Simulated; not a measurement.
**Charge state −1 of V_P in BP (F-43m)**

Wanted: the geometry of V_P at charge −1 in BP (F-43m), and the states that it brings. We take a cell of 54 host atoms with 1 P taken out.

Main program and level: unnamed code; plane-wave PAW DFT, r2SCAN; relaxation and single points of a defect supercell at fixed charge in a uniform background.

**1. The starting structure**

The cell holds 53 atoms: 27 B and 26 P. Its edges and angles: a = 9.623 Å, b = 9.623 Å, c = 9.623 Å, α = 60.0°, β = 60.0°, γ = 60.0°. It derives from BP (space group F-43m). Nearest the centre at fractional (0.250, 0.583, 0.583): B34 at 1.96 Å, B28 at 1.96 Å, B16 at 1.96 Å, B32 at 1.96 Å, P21 at 3.21 Å, P15 at 3.21 Å, P13 at 3.21 Å, P11 at 3.21 Å. The cell carries charge −1.

Coordinates:

```xyz
53
Lattice="0.0000 6.8046 6.8046 6.8046 0.0000 6.8046 6.8046 6.8046 0.0000" Properties=species:S:1:pos:R:3 pbc="T T T"
B     0.0000    0.0000    0.0000
P     3.4023    3.4023    3.4023
B     2.2682    2.2682    0.0000
P     5.6705    5.6705    3.4023
B     4.5364    4.5364    0.0000
P     7.9386    7.9386    3.4023
B     2.2682    0.0000    2.2682
P     5.6705    3.4023    5.6705
B     4.5364    2.2682    2.2682
B     6.8046    4.5364    2.2682
P    10.2068    7.9386    5.6705
B     4.5364    0.0000    4.5364
P     7.9386    3.4023    7.9386
B     6.8046    2.2682    4.5364
P    10.2068    5.6705    7.9386
B     9.0727    4.5364    4.5364
P    12.4750    7.9386    7.9386
B     0.0000    2.2682    2.2682
P     3.4023    5.6705    5.6705
B     2.2682    4.5364    2.2682
P     5.6705    7.9386    5.6705
B     4.5364    6.8046    2.2682
P     7.9386   10.2068    5.6705
B     2.2682    2.2682    4.5364
P     5.6705    5.6705    7.9386
B     4.5364    4.5364    4.5364
P     7.9386    7.9386    7.9386
B     6.8046    6.8046    4.5364
P    10.2068   10.2068    7.9386
B     4.5364    2.2682    6.8046
P     7.9386    5.6705   10.2068
B     6.8046    4.5364    6.8046
P    10.2068    7.9386   10.2068
B     9.0727    6.8046    6.8046
P    12.4750   10.2068   10.2068
B     0.0000    4.5364    4.5364
P     3.4023    7.9386    7.9386
B     2.2682    6.8046    4.5364
P     5.6705   10.2068    7.9386
B     4.5364    9.0727    4.5364
P     7.9386   12.4750    7.9386
B     2.2682    4.5364    6.8046
P     5.6705    7.9386   10.2068
B     4.5364    6.8046    6.8046
P     7.9386   10.2068   10.2068
B     6.8046    9.0727    6.8046
P    10.2068   12.4750   10.2068
B     4.5364    4.5364    9.0727
P     7.9386    7.9386   12.4750
B     6.8046    6.8046    9.0727
P    10.2068   10.2068   12.4750
B     9.0727    9.0727    9.0727
P    12.4750   12.4750   12.4750
```

Screening for the image-charge correction: ε∞ = 9.31, ε0 = 9.42, computed on the host (DFPT, PBEsol, on the r2SCAN cell), and a cell off the functional's own equilibrium shifts the ionic part.

The cell's shortest repeat is 9.6 Å.

The run is spin-polarised, with the moment locked to 2 μB.

**2. Relaxation, r2SCAN**

Random displacements of about 0.05 Å break the site symmetry at the start, so that the relaxation can reach a distorted minimum if there is one. Forces are taken on a 2×2×2 shifted mesh. The cell holds 1 electron more than the neutral one, with a uniform background that keeps it neutral on the whole. The moment is locked at 2 μB to get this spin state; other moments, where tried, are runs of their own.

qm1_M2.relax/input.yaml

```yaml
crystal:
  lattice:
    - [0.0, 2.26818541, 2.26818541]
    - [2.26818541, 0.0, 2.26818541]
    - [2.26818541, 2.26818541, 0.0]
  atoms:
    - { symbol: B, position: [0.0, 0.0, 0.0] }
    - { symbol: P, position: [0.75, 0.75, 0.75] }
  supercell: [3, 3, 3]
  defects: [{ vacancy: 9 }]
total_charge: -1
basis:
  ecutwfc: 500
  xc_grid: 2
hamiltonian:
  xc: r2scan
  pseudopotentials: { kind: paw, paw: { folder: soft_1 } }
kpoints:
  mp_grid: { grid: [2, 2, 2], shift: [0.5, 0.5, 0.5] }
magnetization:
  spin_polarized: true
  initial_magnetization: 2
  spin_locking: { lock_magnetization: hard }
scf:
  occupations: { method: fixed }
  max_iter: 60
output:
  forces: true
  charged_corrections: { epsilon: 9.31, static_epsilon: 9.42 }
relax:
  f_tol: 0.02
  max_steps: 80
  random_displacement: { amplitude: 0.05, seed: 3618 }
checkpoint:
  write: "../qm1_M2.relax.run"
  compress: false
  write_wavefunctions: true
  write_every: 100000
```

On the command line:

```bash
> dft run input.yaml --threads 4 --pin off --max-ram 7536MiB --backend cpu --events-out ev --progress --plain --runs-dir out
```

Numbers of over 12 decimals in the logs are rounded to 6 here.

Output:

```text
[... repeated set-up lines and file paths are left out, and long positions are rounded to six places ...]
Warning: This run holds its total moment fixed (magnetization.spin_locking.lock_magnetization: hard) and mixes its density by anderson or broyden (scf.mixing.algorithm, typed or taken by auto). [...]
Engine: dft, x86_64-unknown-linux-gnu
Pseudopotentials: kind: paw
Pseudopotential: B, paw, valence charge 3, recommended cutoff 500 eV (meta_gga), soft_1/B.paw
Pseudopotential: P, paw, valence charge 5, recommended cutoff 500 eV (meta_gga), soft_1/P.paw
Functional definition: r2SCAN
  parameter k0 = 0.174
  parameter k1 = 0.065
  parameter a1 = 4.9479
  exchange = r2scan_x(k0 = k0, k1 = k1, a1 = a1)
  correlation = r2scan_c
Crystal: 53 atoms, lattice volume = 630.129 Å³
Basis set: ecut = 500 eV, 16049 PW (Γ), exchange–correlation on 144×144×144 points (8 copies of the dense FFT grid, shifted against one another)
Bands: 160, of which v1, the nominal top of the filled ones, is band 106 counted from 1 (105 counted from 0)
Symmetry: 1 space group operations
k-points: 4 of 8 (time reversal used)
Non-local potential: B, projectors of the file, l = 0: 2, l = 1: 2, l = 2: 1
Non-local potential: P, projectors of the file, l = 0: 2, l = 1: 2, l = 2: 1
PAW form: soft (Blöchl's): semilocal exchange-correlation on the pseudo side does not see the compensation charge
PAW frozen core: B, regenerated for the run's functional (the file was generated under x = pbe(κ = 0.804, μ = 0.219515), c = pbe(β = 0.066725))
PAW frozen core: P, regenerated for the run's functional (the file was generated under x = pbe(κ = 0.804, μ = 0.219515), c = pbe(β = 0.066725))
PAW one-centre angular grid: B, 302 points (default); XC on 223 of its mesh's 2233 points in the sphere
PAW one-centre angular grid: P, 302 points (default); XC on 160 Gauss nodes
Initial density: superposition of atomic densities (chi_scale 0.1, normalization cell)
Starting moments: Σ|m| = 2 μB on 53 of 53 sites
Initial wavefunctions: pseudopotential atomic-orbital guess
Functional: x = r2scan, c = r2scan; τ floored in thin density (d = 2e-4 eV/Å³)
SCF iter   1: F=—  HF=-23982.418340 eV  |F-HF|=—  |Δ(HF+E_count)|=         —  Δρ=4.19e-2 (↑4.19e-2 ↓4.17e-2)  dr2=4.59e1  dr2_τ=1.37e0  dr2_m=1.51e-1  M=2.000 μB ∫|m|=2.004 μB  β_m=1.20  ethr=3.10e-3  ⟨swp⟩=5.5  Hψ=4860  notcnv=0  defer=402
preconditioner: auto → Resta (q_TF=auto, 2.275 Å⁻¹)  ε∞=4.5  [insulator: Δε(μ)=0.058 eV  Ē_g=11.541 eV  n_scr=136 (ndim 8)  ℏωp=21.5 eV  f_vac=0.000  ε∞_Penn≈4.5]
spin=Collinear: Resta preconditioning applied to the charge; magnetization (m = ρ↑ − ρ↓) channel mixes plain (no charge-response kernel on spin).
SCF iter   2: F=—  HF=-23977.028513 eV  |F-HF|=—  |Δ(HF+E_count)|=    5.39e0  Δρ=2.89e-2 (↑2.89e-2 ↓2.88e-2)  dr2=2.10e1  dr2_τ=4.48e-2  dr2_m=9.07e-3  M=2.000 μB ∫|m|=2.171 μB  β_m=1.20  ethr=3.10e-3  ⟨swp⟩=2.5  Hψ=2022  notcnv=0  defer=411  κ⁻¹=1.0e0(r=1)
SCF iter   3: F=—  HF=-23973.929282 eV  |F-HF|=—  |Δ(HF+E_count)|=    3.10e0  Δρ=1.02e-2 (↑1.02e-2 ↓1.02e-2)  dr2=2.36e0  dr2_τ=1.00e-2  dr2_m=1.04e-2  M=2.000 μB ∫|m|=2.300 μB  β_m=1.20  ethr=3.10e-3  ⟨swp⟩=2.4  Hψ=2472  notcnv=0  defer=413  κ⁻¹=6.7e-2(r=2)
SCF iter   4: F=—  HF=-23973.920447 eV  |F-HF|=—  |Δ(HF+E_count)|=   8.84e-3  Δρ=5.07e-3 (↑5.07e-3 ↓4.99e-3)  dr2=6.53e-1  dr2_τ=1.99e-3  dr2_m=1.34e-3  M=2.000 μB ∫|m|=2.260 μB  β_m=1.20  ethr=1.11e-3  ⟨swp⟩=3.2  Hψ=1648  notcnv=0  defer=414  κ⁻¹=7.3e-3(r=3)
SCF iter   5: F=—  HF=-23973.888194 eV  |F-HF|=—  |Δ(HF+E_count)|=   3.23e-2  Δρ=1.40e-3 (↑1.40e-3 ↓1.21e-3)  dr2=3.09e-2  dr2_τ=5.37e-4  dr2_m=3.64e-3  M=2.000 μB ∫|m|=2.277 μB  β_m=1.20  ethr=3.08e-4  ⟨swp⟩=3.4  Hψ=1924  notcnv=0  defer=416  κ⁻¹=7.3e-4(r=4)
SCF iter   6: F=—  HF=-23973.909530 eV  |F-HF|=—  |Δ(HF+E_count)|=   2.13e-2  Δρ=1.02e-3 (↑1.02e-3 ↓7.81e-4)  dr2=1.52e-2  dr2_τ=2.42e-4  dr2_m=7.54e-4  M=2.000 μB ∫|m|=2.345 μB  β_m=1.20  ethr=1.46e-5  ⟨swp⟩=3.5  Hψ=1941  notcnv=0  defer=416  κ⁻¹=1.8e-4(r=5)
SCF iter   7: F=—  HF=-23973.918623 eV  |F-HF|=—  |Δ(HF+E_count)|=   9.09e-3  Δρ=5.82e-4 (↑5.82e-4 ↓4.51e-4)  dr2=4.55e-3  dr2_τ=6.11e-5  dr2_m=3.82e-4  M=2.000 μB ∫|m|=2.492 μB  β_m=1.20  ethr=7.19e-6  ⟨swp⟩=4.1  Hψ=1810  notcnv=0  defer=416  κ⁻¹=5.9e-5(r=6)
SCF iter   8: F=—  HF=-23973.924479 eV  |F-HF|=—  |Δ(HF+E_count)|=   5.86e-3  Δρ=3.07e-4 (↑3.07e-4 ↓2.31e-4)  dr2=1.33e-3  dr2_τ=9.94e-6  dr2_m=1.46e-4  M=2.000 μB ∫|m|=2.637 μB  β_m=1.20  ethr=2.15e-6  ⟨swp⟩=4.1  Hψ=2211  notcnv=0  defer=416  κ⁻¹=1.5e-5(r=7)
SCF iter   9: F=—  HF=-23973.927079 eV  |F-HF|=—  |Δ(HF+E_count)|=   2.60e-3  Δρ=2.07e-4 (↑2.07e-4 ↓1.36e-4)  dr2=5.41e-4  dr2_τ=4.64e-6  dr2_m=6.61e-5  M=2.000 μB ∫|m|=2.719 μB  β_m=1.20  ethr=6.30e-7  ⟨swp⟩=4.0  Hψ=1917  notcnv=0  defer=416  κ⁻¹=4.4e-6(r=8)
SCF iter  10: F=—  HF=-23973.928695 eV  |F-HF|=—  |Δ(HF+E_count)|=   1.62e-3  Δρ=1.15e-4 (↑1.15e-4 ↓8.69e-5)  dr2=2.13e-4  dr2_τ=1.75e-6  dr2_m=1.62e-5  M=2.000 μB ∫|m|=2.805 μB  β_m=1.20  ethr=2.55e-7  ⟨swp⟩=4.1  Hψ=2368  notcnv=0  defer=416  κ⁻¹=2.1e-6(r=8)
SCF iter  11: F=—  HF=-23973.929106 eV  |F-HF|=—  |Δ(HF+E_count)|=   4.11e-4  Δρ=5.05e-5 (↑5.05e-5 ↓4.79e-5)  dr2=6.12e-5  dr2_τ=2.59e-7  dr2_m=1.42e-6  M=2.000 μB ∫|m|=2.851 μB  β_m=1.20  ethr=1.00e-7  ⟨swp⟩=3.9  Hψ=2204  notcnv=0  defer=416  κ⁻¹=8.9e-6(r=8)
SCF iter  12: F=—  HF=-23973.929156 eV  |F-HF|=—  |Δ(HF+E_count)|=   5.03e-5  Δρ=2.68e-5 (↑2.68e-5 ↓2.46e-5)  dr2=1.73e-5  dr2_τ=1.09e-7  dr2_m=3.37e-7  M=2.000 μB ∫|m|=2.868 μB  β_m=1.20  ethr=2.89e-8  ⟨swp⟩=3.6  Hψ=1861  notcnv=0  defer=416  κ⁻¹=1.2e-5(r=8)
SCF iter  13: F=—  HF=-23973.929167 eV  |F-HF|=—  |Δ(HF+E_count)|=   1.07e-5  Δρ=1.35e-5 (↑1.35e-5 ↓1.31e-5)  dr2=3.71e-6  dr2_τ=5.38e-8  dr2_m=1.36e-7  M=2.000 μB ∫|m|=2.867 μB  β_m=1.20  ethr=4.72e-9  ⟨swp⟩=5.0  Hψ=3469  notcnv=0  κ⁻¹=1.4e-4(r=8)
SCF iter  14: F=-23973.929171 eV  HF=-23973.929170 eV  |F-HF|=7.75e-7  |Δ(HF+E_count)|=   3.30e-6  Δρ=6.89e-6 (↑6.89e-6 ↓6.47e-6)  dr2=8.93e-7  dr2_τ=1.16e-8  dr2_m=3.67e-8  M=2.000 μB ∫|m|=2.865 μB  ethr=1.75e-9  ⟨swp⟩=4.6  Hψ=2925  notcnv=0
SCF 1 converged in 14 iterations: F = -23973.929171 eV  dr2 = 8.93e-7
  greatest PAW one-centre occupation: 0.766 electrons in one spin orbital (limit 2), on the P atom at site 46 (counted from 0), in its partial waves of l = 0
relax step   1: F+E_penalty+E_count = -23973.92917125 eV  Δ(F+E_penalty+E_count) = +0.000e0 eV  max|allowed force component| = 1.970e0 eV/Å  Δτ_max = 0.0000 Å  (14 SCF iters, dr2 threshold 1.00e-5 eV, accepted)
[... the SCF cycles and remarks between the steps are left out from here to the last step ...]
[...]
relax step   5: F+E_penalty+E_count = -23975.58359929 eV  Δ(F+E_penalty+E_count) = -3.855e-3 eV  max|allowed force component| = 4.638e-3 eV/Å  Δτ_max = 0.0171 Å  (9 SCF iters, accepted)
SCF iter   1: F=—  HF=-23975.583607 eV  |F-HF|=—  |Δ(HF+E_count)|=         —  Δρ=1.68e-5 (↑1.68e-5 ↓1.61e-5)  dr2=5.53e-6  dr2_τ=6.47e-7  dr2_m=3.03e-7  M=2.000 μB ∫|m|=3.096 μB  β_m=1.20  ethr=3.20e-8  ⟨swp⟩=5.0  Hψ=2542  notcnv=0  defer=414
SCF iter   2: F=—  HF=-23975.583609 eV  |F-HF|=—  |Δ(HF+E_count)|=   2.23e-6  Δρ=1.09e-5 (↑1.09e-5 ↓1.06e-5)  dr2=2.78e-6  dr2_τ=5.22e-9  dr2_m=8.49e-9  M=2.000 μB ∫|m|=3.096 μB  β_m=1.20  ethr=2.61e-9  ⟨swp⟩=2.6  Hψ=1932  notcnv=0  defer=414  κ⁻¹=1.0e0(r=1)
SCF iter   3: F=—  HF=-23975.583609 eV  |F-HF|=—  |Δ(HF+E_count)|=   4.46e-7  Δρ=5.49e-6 (↑5.35e-6 ↓5.49e-6)  dr2=6.19e-7  dr2_τ=1.58e-9  dr2_m=3.47e-9  M=2.000 μB ∫|m|=3.096 μB  β_m=1.20  ethr=1.31e-9  ⟨swp⟩=2.5  Hψ=1579  notcnv=0  defer=414  κ⁻¹=2.4e-1(r=2)
SCF iter   4: F=—  HF=-23975.583608 eV  |F-HF|=—  |Δ(HF+E_count)|=   3.86e-8  Δρ=1.76e-6 (↑1.67e-6 ↓1.76e-6)  dr2=7.40e-8  dr2_τ=2.08e-10  dr2_m=1.38e-9  M=2.000 μB ∫|m|=3.096 μB  β_m=1.20  ethr=4.72e-11  ⟨swp⟩=3.0  Hψ=4399  notcnv=0  κ⁻¹=1.4e-2(r=3)
SCF iter   5: F=-23975.583609 eV  HF=-23975.583609 eV  |F-HF|=2.58e-10  |Δ(HF+E_count)|=   1.10e-8  Δρ=8.24e-7 (↑8.24e-7 ↓8.21e-7)  dr2=1.56e-8  dr2_τ=7.74e-11  dr2_m=2.78e-10  M=2.000 μB ∫|m|=3.096 μB  ethr=3.49e-11  ⟨swp⟩=4.8  Hψ=3151  notcnv=0
SCF 6 converged in 5 iterations: F = -23975.583609 eV  dr2 = 1.56e-8
relax step   6: F+E_penalty+E_count = -23975.58360851 eV  Δ(F+E_penalty+E_count) = -9.214e-6 eV  max|allowed force component| = 1.922e-3 eV/Å  Δτ_max = 0.0007 Å  (5 SCF iters, accepted)
NSCF: frozen V_eff on 4 k-points
the band table was solved once a step of the walk had ended and its energy, with any forces and stress, was formed, with the checks that follow a solve (7962 applications of the Hamiltonian). They found nothing against the state; [...]
iter 1 solved again at ethr=7.35e-12 eV; its pass at ethr=3.10e-3 eV (dr2=1.56e-8 eV) is discarded
SCF iter   1: F=—  HF=-23975.583609 eV  |F-HF|=—  |Δ(HF+E_count)|=         —  Δρ=8.24e-7 (↑8.24e-7 ↓8.21e-7)  dr2=1.56e-8  dr2_τ=7.77e-11  dr2_m=2.80e-10  M=2.000 μB ∫|m|=3.096 μB  β_m=1.20  ethr=7.35e-12  ⟨swp⟩=1.0  Hψ=3552  notcnv=0
SCF iter   2: F=-23975.583609 eV  HF=-23975.583609 eV  |F-HF|=9.06e-10  |Δ(HF+E_count)|=   2.26e-9  Δρ=6.09e-7 (↑6.07e-7 ↓6.09e-7)  dr2=8.27e-9  dr2_τ=1.84e-11  dr2_m=1.65e-11  M=2.000 μB ∫|m|=3.096 μB  ethr=7.34e-12  ⟨swp⟩=3.0  Hψ=2183  notcnv=0
SCF 7 converged in 2 iterations: F = -23975.583609 eV  dr2 = 8.27e-9
NSCF: frozen V_eff on 4 k-points
the band table was solved once a step of the walk had ended and its energy, with any forces and stress, was formed, with the checks that follow a solve (4835 applications of the Hamiltonian). They found nothing against the state; [...]
SCF converged after 2 iterations
Stability not checked: this state was not tested for a lower state beside it, because the mixer in use, unlike msr1, does not test its closes by its own steps (another_mixer; see scf.mixing.algorithm and scf.lower_state_search)
Magnetization: 2.0000 μB (107.0000 up, 105.0000 down)
Absolute magnetization: 3.1057 μB (∫|ρ↑−ρ↓|, with the PAW one-centre terms)
Spin contamination: 0.2980 ħ² per cell (⟨S²⟩ above its minimum at these occupations)
Per-site moments (μB) at R_I (Å): [(0.00218073, 0.810875), (-0.00198702, 0.810812), (0.00320344, 0.808931), [... 50 left out ...]
Free energy (F): -23975.583609 eV
Harris-Foulkes:  -23975.583609 eV  (|F-HF|=9.06e-10)
Internal energy: -23975.583609 eV  (E = F + TS)
E sigma→0 (E₀):  -23975.583609 eV
Fermi energy:    10.066552 (↑ 10.093956, ↓ 8.762603) eV
--- Per-component energies (eV) ---
  E_band       = 437.756365
  E_kinetic    = 3198.424094
  E_local      = -1835.070848  (includes V_loc(G=0)·N_el)
  E_nonlocal   = 1021.514081
  E_hartree    = 538.280580
  E_xc         = -2678.354655
  E_vxc        = -2885.760606  (∫ρ·V_xc dr)
  E_paw        = -16866.530272  (= ΣΔE_a)
  E_vpaw       = -269.001790  (= ΣTr[D̂ρ^β])
  E_aug_tail   = 0.000008  (compensation charges beyond the density's cutoff)
  E_vtau       = 131.090271  (kinetic-family band-sum trace: ∫τ·v_τ [+ j·A + Jᵃ·Aᵃ] dr)
  E_ewald      = -7350.986757
  E_core_change = -2.859838  (= ΣΔE_core)
  E_smearing   = -0.000000  (= −TS)
  E_closure    = -0.000000  (closes the sum)
  E_deformation_potential = -15.860424  (in the stress; not in F)
  Σ components = -23975.583609   (vs F -23975.583609, Δ=0.00e0)
--- Forces (eV/Å), atoms counted from 1 ---
  atom   1  B     -0.00027140    -0.00012816     0.00035640
  atom   2  P     -0.00051750     0.00004602     0.00062507
  [... 5 atoms left out ...]
  atom   8  P      0.00002908     0.00023282     0.00029169
  [... 2 atoms left out ...]
  atom  11  P      0.00004572     0.00016483     0.00052080
  [... 1 atom left out ...]
  atom  13  P     -0.00020479     0.00031679     0.00012837
  [... 1 atom left out ...]
  atom  15  P      0.00020477     0.00052612     0.00071625
  atom  16  B     -0.00058663     0.00189560     0.00052914
  [... 4 atoms left out ...]
  atom  21  P      0.00001843     0.00000429     0.00021416
  [... 3 atoms left out ...]
  atom  25  P      0.00055203     0.00006806    -0.00014783
  [... 2 atoms left out ...]
  atom  28  B      0.00091900    -0.00160486    -0.00041378
  [... 3 atoms left out ...]
  atom  32  B     -0.00115557    -0.00091289     0.00186639
  [... 1 atom left out ...]
  atom  34  B      0.00073033    -0.00035004     0.00004878
  [... 19 atoms left out ...]
  max |Σ_I F_I| component: 8.74e-3 eV/Å
--- Charged-cell corrections in eV (Makov–Payne, q = -1.000 e, ε = 9.420) ---
  F (periodic)     = -23975.583609  (uncorrected; the corrections below are reported, never added to it)
  E_corr1          = +0.257494  (monopole, q²α_M/2εL)
  F Makov-Payne    = -23975.326114  (F + E_corr1; no measured alignment; for a localised charge, not one spread in a band: unchecked)
  no potential alignment in this run, which stands beside a crystal: run the host's input off dft write-host-input, and read the two finished runs by dft place-levels (neither reads a slab, a wire or a sheet, whose cell leaves a vacuum)
--- Band table (eV; the first three rows and the last of 8) ---
  k-point 0 ↑: bands = ["-7.2752", "-6.2552", "-5.6388", "-5.6287", [... 152 left out ...] "15.4219", "15.4400", "15.6349", "15.7245"]
  k-point 1 ↑: bands = ["-6.9434", "-6.5865", "-6.2482", "-5.9461", [... 152 left out ...] "15.2375", "15.2654", "15.4413", "15.5002"]
  [... further k-points left out ...]
--- Relaxed structure (6 steps of the walk, 5 accepted, 0 SCFs on fresh bases) ---
  F+E_penalty+E_count = -23975.58360851 eV   max|allowed force component| = 1.922e-3 eV/Å
  atoms:
    - { symbol: B, position: [-1.417170292267384e-5, -0.001265, 0.001122] }
    - { symbol: P, position: [0.249699, 0.248839, 0.251235] }
    [... 5 atoms left out ...]
    - { symbol: P, position: [0.250139, 0.582744, 0.252353] }
    [... 2 atoms left out ...]
    - { symbol: P, position: [0.250257, 0.582773, 0.915644] }
    [... 1 atom left out ...]
    - { symbol: P, position: [0.250108, 0.913428, 0.252295] }
    [... 1 atom left out ...]
    - { symbol: P, position: [0.250259, 0.913243, 0.585167] }
    - { symbol: B, position: [-0.009129, 0.668426, 0.670806] }
    [... 4 atoms left out ...]
    - { symbol: P, position: [0.579893, 0.251033, 0.584979] }
    [... 3 atoms left out ...]
    - { symbol: P, position: [0.579855, 0.582593, 0.253444] }
    [... 2 atoms left out ...]
    - { symbol: B, position: [0.337573, 0.313938, 0.674829] }
    [... 3 atoms left out ...]
    - { symbol: B, position: [0.337496, 0.672417, 0.316424] }
    [... 1 atom left out ...]
    - { symbol: B, position: [0.337472, 0.672323, 0.674727] }
    [... 19 atoms left out ...]
```

Elapsed: 6.8 min, on 4 threads of Intel Xeon Platinum 8259CL at 2.50GHz (Skylake/Cascade Lake), shared host; peak memory 3.5 GiB.

The steps of the relaxation:

| step | energy less that of the first step (eV) | largest force component (eV/Å) |
| --- | --- | --- |
| 1 | 0.0000 | 1.9700 |
| 2 | -1.2524 | 0.8646 |
| 3 | -1.6506 | 0.1299 |
| 4 | -1.6468 | 0.2189 |
| 5 | -1.6544 | 0.0046 |
| 6 | -1.6544 | 0.0019 |

Relaxation step 4 was tried and not accepted.

The atoms that moved most (Å, from the sites as typed, ahead of the random displacement, the mean shift of all atoms taken out):

| atom | dx | dy | dz | length |
| --- | --- | --- | --- | --- |
| B28 | -0.076 | 0.077 | -0.094 | 0.143 |
| B34 | 0.094 | 0.076 | 0.076 | 0.143 |
| B32 | -0.075 | -0.094 | 0.077 | 0.143 |
| B16 | 0.041 | -0.041 | -0.041 | 0.071 |
| P51 | -0.025 | 0.024 | 0.007 | 0.035 |
| P45 | -0.008 | 0.024 | 0.024 | 0.035 |
| P47 | -0.024 | 0.007 | 0.024 | 0.035 |
| P27 | 0.005 | -0.021 | -0.022 | 0.031 |

The largest force component ends at 0.0019 eV/Å, within the tolerance of 0.02 eV/Å. The energy fell by 1.65 eV, counted from the randomly displaced start.

Neighbours of the ideal centre at the end:

| atom | distance (Å) |
| --- | --- |
| B16 | 2.036 |
| B32 | 2.097 |
| B34 | 2.105 |
| B28 | 2.117 |
| P51 | 3.168 |
| P25 | 3.174 |
| P45 | 3.175 |
| P27 | 3.176 |
| P47 | 3.179 |
| P13 | 3.181 |
| P15 | 3.185 |
| P21 | 3.186 |
| P8 | 3.187 |
| P11 | 3.196 |
| P4 | 3.199 |
| P6 | 3.204 |

(Continued in part 2 of 2.)

[Logs are printed without paths, hosts, clocks, repeated set-up lines and the standing remarks that a program may print on its own settings, such as how far it seeks lower states.]

[Hosts, paths, dates, database ids (printed as entryN), source tags and the programs' standing remarks are cut or masked in the printed files.]

[A defect's name tells the site on which it was built; relaxed atoms can leave that site.]

[For some hosts the program warned that the k-mesh of the response run may be too coarse for force constants and the static dielectric constant; such warnings are not shown here.]
